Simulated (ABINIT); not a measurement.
# Beyond one shot: GeSe (Pnma), part 2 of 2

How far does self-consistency move the gap of GeSe (Pnma)?

ABINIT 10.8.3; PBE and many-body steps on it, plane waves. Known limits of the many-body steps: not at the basis limit; no spin-orbit coupling; coarse k mesh.

So far. Step 3 (Screening, 1×4×4 mesh, 205 bands, screening to 103.4 eV): Local fields lower ε∞ by 13 %. On a Γ-centred mesh this coarse the value itself is usually too large, while a short band sum pulls it down. Step 4 (G0W0): The gap on the mesh goes from 0.74 eV to 1.06 eV, a correction of +0.32 eV.

The database entry behind the starting cell differs from later determinations by our own check (about 0.3 % short), so it need not match the best structure at ambient conditions.

## Step 5: evGW0, cycle 1

This step: evGW0 on PBE, plane waves, norm-conserving pseudopotentials.

Input file run.abi:

```
acell 3*1.0 Angstrom
rprim 
  10.790000000000 0.000000000000 0.000000000000
  0.000000000000 3.820000000000 0.000000000000
  0.000000000000 0.000000000000 4.380000000000
ntypat 2
znucl 32 34
natom 8
typat 1 1 1 1 2 2 2 2
xred 
  0.121000000000 0.750000000000 0.894000000000
  0.621000000000 0.750000000000 0.606000000000
  0.379000000000 0.250000000000 0.394000000000
  0.879000000000 0.250000000000 0.106000000000
  0.852000000000 0.750000000000 0.497000000000
  0.352000000000 0.750000000000 0.003000000000
  0.648000000000 0.250000000000 0.997000000000
  0.148000000000 0.250000000000 0.503000000000
pp_dirpath "pseudos"
pseudos "Ge.upf, Se.upf"
ecut 56
ngkpt 1 4 4
nshiftk 1
shiftk 0 0 0
kptopt 1
chksymbreak 0
istwfk *1
occopt 1
irdwfk 1
optdriver 4
nband 205
gwcalctyp 10
ecutsigx 56
symsigma 1
nkptgw 9
kptgw 
  0.0000000000 0.0000000000 0.0000000000
  0.0000000000 0.2500000000 0.0000000000
  0.0000000000 0.5000000000 0.0000000000
  0.0000000000 0.0000000000 0.2500000000
  0.0000000000 0.2500000000 0.2500000000
  0.0000000000 0.5000000000 0.2500000000
  0.0000000000 0.0000000000 0.5000000000
  0.0000000000 0.2500000000 0.5000000000
  0.0000000000 0.5000000000 0.5000000000
bdgw 
  77 100
  77 100
  77 100
  77 100
  77 100
  77 100
  77 100
  77 100
  77 100
ecuteps 3.8
irdscr 1
ppmodel 1
indata_prefix "in"
outdata_prefix "out"
tmpdata_prefix "tmp"
gwmem 10
```

On the command line:

```sh
> OMP_NUM_THREADS=1 mpirun -n 4 abinit run.abi > log
```

Numbers of over 12 decimals in the logs are rounded to 6 here.

The program printed:

```text
.Version 10.8.3 of ABINIT. v10.8.2 released Aug 2026.

 Symmetries : space group Pn m a (# 62); Bravais oP (primitive ortho.)
[... echo of the input left out ...]
== DATASET  1 ==================================================================
-   mpi_nproc: 4, omp_nthreads: 1 (-1 if OMP is not activated)

--- !DatasetInfo
iteration_state: {dtset: 1, }
dimensions: {natom: 8, nkpt: 9, mband: 205, nsppol: 1, nspinor: 1, nspden: 1, mpw: 24448, }
cutoff_energies: {ecut:  56.0, pawecutdg:  -1.0, }
electrons: {nelect:   1.84000000E+02, charge:   0.00000000E+00, occopt:   1.00000000E+00, tsmear:   1.00000000E-02, }

 SIGMA: Calculation of the GW corrections

 Based on a program developped by R.W. Godby, V. Olevano, G. Onida, and L. Reining.
 Incorporated in ABINIT by V. Olevano, G.-M. Rignanese, and M. Torrent.
.Using double precision arithmetic ; gwpc =  8

[... cell and pseudopotentials left out ...]
--------------------------------------------------------------------------------

 ==== K-mesh for the wavefunctions ====
 Number of points in the irreducible wedge :     9
[... list of points left out ...]
 Together with  8 symmetry operations and time-reversal symmetry
 yields    16 points in the full Brillouin Zone.

 ==== Q-mesh for screening function ====
 Number of points in the irreducible wedge :     9
[... list of points left out ...]
 Together with  8 symmetry operations and time-reversal symmetry
 yields    16 points in the full Brillouin Zone.

 vcoul_init : cutoff-mode = AUXILIARY_FUNCTION
 q-points for optical limit:   1
     1)      0.000010    0.000020    0.000030
 setmesh: FFT mesh size selected  =   144x   50x   60
          total number of points  =       432000

 Number of electrons calculated from density =  184.0000; Expected =  184.0000
[...]
spin       : 1
KS_gap     :    2.560
QP_gap     :    3.050
Delta_QP_KS:    0.490
data: !SigmaeeData |
     Band     E_DFT   <VxcDFT>   E(N-1)  <Hhartree>   SigX  SigC[E(N-1)]    Z     dSigC/dE  Sig[E(N)]  DeltaE  E(N)_pert E(N)_diago
[...]
--- !SelfEnergy_ee
iteration_state: {dtset: 1, }
kpoint     : [   0.000,    0.500,    0.500, ]
spin       : 1
KS_gap     :    4.528
QP_gap     :    5.228
Delta_QP_KS:    0.700
data: !SigmaeeData |
     Band     E_DFT   <VxcDFT>   E(N-1)  <Hhartree>   SigX  SigC[E(N-1)]    Z     dSigC/dE  Sig[E(N)]  DeltaE  E(N)_pert E(N)_diago
[...]
99    11.116   -12.852    11.116    23.967    -7.830    -4.090     0.786    -0.273   -12.119     0.733    11.848    12.048
      100    11.116   -12.852    11.116    23.967    -7.830    -4.090     0.786    -0.273   -12.119     0.733    11.848    12.048

 New Fermi energy :        2.493223E-01 Ha ,    6.784405E+00 eV

 === QP Band Gaps ===
  >>>> For spin  1
   Minimum direct gap =   1.1370 [eV], located at k-point      :   0.0000  0.0000  0.0000
   Fundamental gap    =   1.1370 [eV], Top of valence bands at :   0.0000  0.0000  0.0000
                                       Bottom of conduction at :   0.0000  0.0000  0.0000

 writing QP data on file : out_QPS

 Convergence of QP corrections
 >>>>> For spin  1 <<<<<
.  kptgw no:  1; Maximum DeltaE = (   0.000   0.000) for band index: 24
.  kptgw no:  2; Maximum DeltaE = (   0.000   0.000) for band index: 23
.  kptgw no:  3; Maximum DeltaE = (   0.000   0.000) for band index: 24
[...]
.  kptgw no:  8; Maximum DeltaE = (   0.561  -0.000) for band index: 24
.  kptgw no:  9; Maximum DeltaE = (   0.594   0.000) for band index: 24

== END DATASET(S) ==============================================================
================================================================================

 -outvars: echo values of variables after computation  --------
           etotal      0.0000000000E+00
            nband         205
             nkpt           9
          spgroup          62
 [... the other variables as echoed above ...]

 Calculation completed.
```

Elapsed: 15 min, on 4 MPI ranks of AMD EPYC 9R45, shared host; peak memory 2.8 GiB.

This step gave:

```yaml
quasiparticle_gap_on_the_mesh: 1.137 eV
gap_of_the_density_functional_on_the_mesh: 0.7380 eV
k_of_the_valence_top: 0, 0, 0
k_of_the_conduction_bottom: 0, 0, 0
z_at_the_valence_top: 0.789
z_at_the_conduction_bottom: 0.796
least_direct_quasiparticle_gap_on_the_computed_points: 1.137 eV
```

Against G0W0 in ABINIT (1×4×4 mesh, 205 bands, screening to 103.4 eV, Godby-Needs plasmon pole), the gap moves by +0.080 eV. This first cycle still uses the starting levels; it takes the full correction, at all points of the mesh, and its linearised value is 1.057 eV.

## Step 6: evGW0, cycle 2

The corrected levels of the last cycle go back in.

run.abi, as its differences from that of step 5:

```diff
@@ -58,2 +58,3 @@
 ppmodel 1
+irdqps 1
 indata_prefix "in"
```

The program printed:

```text
.Version 10.8.3 of ABINIT. v10.8.2 released Aug 2026.

 Symmetries : space group Pn m a (# 62); Bravais oP (primitive ortho.)
[... echo of the input left out ...]
== DATASET  1 ==================================================================
-   mpi_nproc: 4, omp_nthreads: 1 (-1 if OMP is not activated)

--- !DatasetInfo
iteration_state: {dtset: 1, }
dimensions: {natom: 8, nkpt: 9, mband: 205, nsppol: 1, nspinor: 1, nspden: 1, mpw: 24448, }
cutoff_energies: {ecut:  56.0, pawecutdg:  -1.0, }
[...]
.  kptgw no:  3; Maximum DeltaE = (   0.000   0.000) for band index: 24
[...]
.  kptgw no:  8; Maximum DeltaE = (  -0.070  -0.000) for band index: 23
.  kptgw no:  9; Maximum DeltaE = (  -0.078  -0.000) for band index: 24

== END DATASET(S) ==============================================================
================================================================================

 -outvars: echo values of variables after computation  --------
           etotal      0.0000000000E+00
            nband         205
             nkpt           9
          spgroup          62
 [... the other variables as echoed above ...]

 Calculation completed.
```

The job ended after 15 min (4 MPI ranks; peak memory 2.8 GiB).

Numbers from this step:

```yaml
quasiparticle_gap_on_the_mesh: 1.097 eV
gap_of_the_density_functional_on_the_mesh: 0.7380 eV
k_of_the_valence_top: 0, 0, 0
k_of_the_conduction_bottom: 0, 0, 0
least_direct_quasiparticle_gap_on_the_computed_points: 1.097 eV
```

Against the cycle before, the gap moves by −0.040 eV.

## Step 7: evGW0, cycle 3

run.abi is that of step 6.

The program printed:

```text
.Version 10.8.3 of ABINIT. v10.8.2 released Aug 2026.

 Symmetries : space group Pn m a (# 62); Bravais oP (primitive ortho.)
[... echo of the input left out ...]
== DATASET  1 ==================================================================
-   mpi_nproc: 4, omp_nthreads: 1 (-1 if OMP is not activated)

--- !DatasetInfo
iteration_state: {dtset: 1, }
dimensions: {natom: 8, nkpt: 9, mband: 205, nsppol: 1, nspinor: 1, nspden: 1, mpw: 24448, }
cutoff_energies: {ecut:  56.0, pawecutdg:  -1.0, }
[...]
.  kptgw no:  3; Maximum DeltaE = (   0.000   0.000) for band index:  2
[...]
.  kptgw no:  8; Maximum DeltaE = (   0.009  -0.000) for band index: 23
.  kptgw no:  9; Maximum DeltaE = (   0.011  -0.000) for band index: 23

== END DATASET(S) ==============================================================
================================================================================

 -outvars: echo values of variables after computation  --------
           etotal      0.0000000000E+00
            nband         205
             nkpt           9
          spgroup          62
 [... the other variables as echoed above ...]

 Calculation completed.
```

Wall time 14 min (4 MPI ranks); peak memory 2.8 GiB; 58 min of CPU time.

Numbers from this step:

| Property | Result |
| --- | --- |
| quasiparticle gap on the mesh | 1.100 eV |
| gap of the density functional on the mesh | 0.7380 eV |
| k of the valence top | 0, 0, 0 |
| k of the conduction bottom | 0, 0, 0 |
| least direct quasiparticle gap on the computed points | 1.100 eV |

Against the cycle before, the gap moves by +0.003 eV.

## Step 8: Side by side

Times are wall times on 4 MPI ranks of AMD EPYC 9R45, shared host, good to a factor of about two. A run's time includes the screening step that it read.

```csv
run,mesh,bands,screening cutoff (eV),DFT gap (eV),gap on the mesh (eV),direct (eV),ε∞ used,time
G0W0,1×4×4,205,103.4,0.738,1.057,1.057,14.06,12 min
"evGW0, cycle 1",1×4×4,205,103.4,0.738,1.137,1.137,14.06,26 min
"evGW0, cycle 2",1×4×4,205,103.4,0.738,1.097,1.097,14.06,26 min
"evGW0, cycle 3",1×4×4,205,103.4,0.738,1.100,1.100,14.06,26 min
```

## Step 9: Summary of results

| Quantity | Value |
| --- | --- |
| G0W0 | 1.057 eV |
| evGW0, cycle 1 | 1.137 eV |
| evGW0, cycle 2 | 1.097 eV |
| evGW0, cycle 3 | 1.100 eV |
| known limits | not at the basis limit; no spin-orbit coupling; coarse k mesh |

What this shows: Only the bands that the input lists are updated; the others, empty or deep, keep the functional's energies or take a rigid shift. evGW0 ends at 1.10 eV, +0.04 eV from G0W0, after 3 cycles that took 44 min beside the first screening; the last moved the gap by 0.003 eV. The first cycle of evGW0 takes the full correction, without the factor Z, so it overshoots the one-shot value. Bands and cutoff are finite, so the gap is not at the basis limit. The miss can reach some tenths of an eV and take either sign; the mesh is an error of its own. A denser mesh or path gives a starting gap of 0.64 eV: the GW mesh misses a band edge, so its gaps are not the fundamental one. The 1×4×4 mesh is coarse for this cell, which bears on the long-range parts of exchange and screening. The many-body steps are scalar-relativistic: spin-orbit coupling is not in them.

[Paths, hosts, dates, memory and timing lines, banners, echoed tables and standing remarks are left out of the program output.]

[Logs are printed without paths, hosts, clocks, repeated set-up lines and the standing remarks that a program may print on its own settings, such as how far it seeks lower states.]

[Runs of the session that timed out or met a known fault of the program may be left out.]

[Hosts, paths, dates, database ids (printed as entryN), source tags and the programs' standing remarks are cut or masked in the printed files.]

[G0W0 gaps are taken among the corrected bands and points alone; a level outside them can change the order at an edge.]

[Where the unnamed code stands beside ABINIT at settings called matched, ABINIT's density can come from a denser mesh and the files from another edition; pairs whose starting gaps differed by over 0.03 eV were left out, so agreement reads better than it is.]
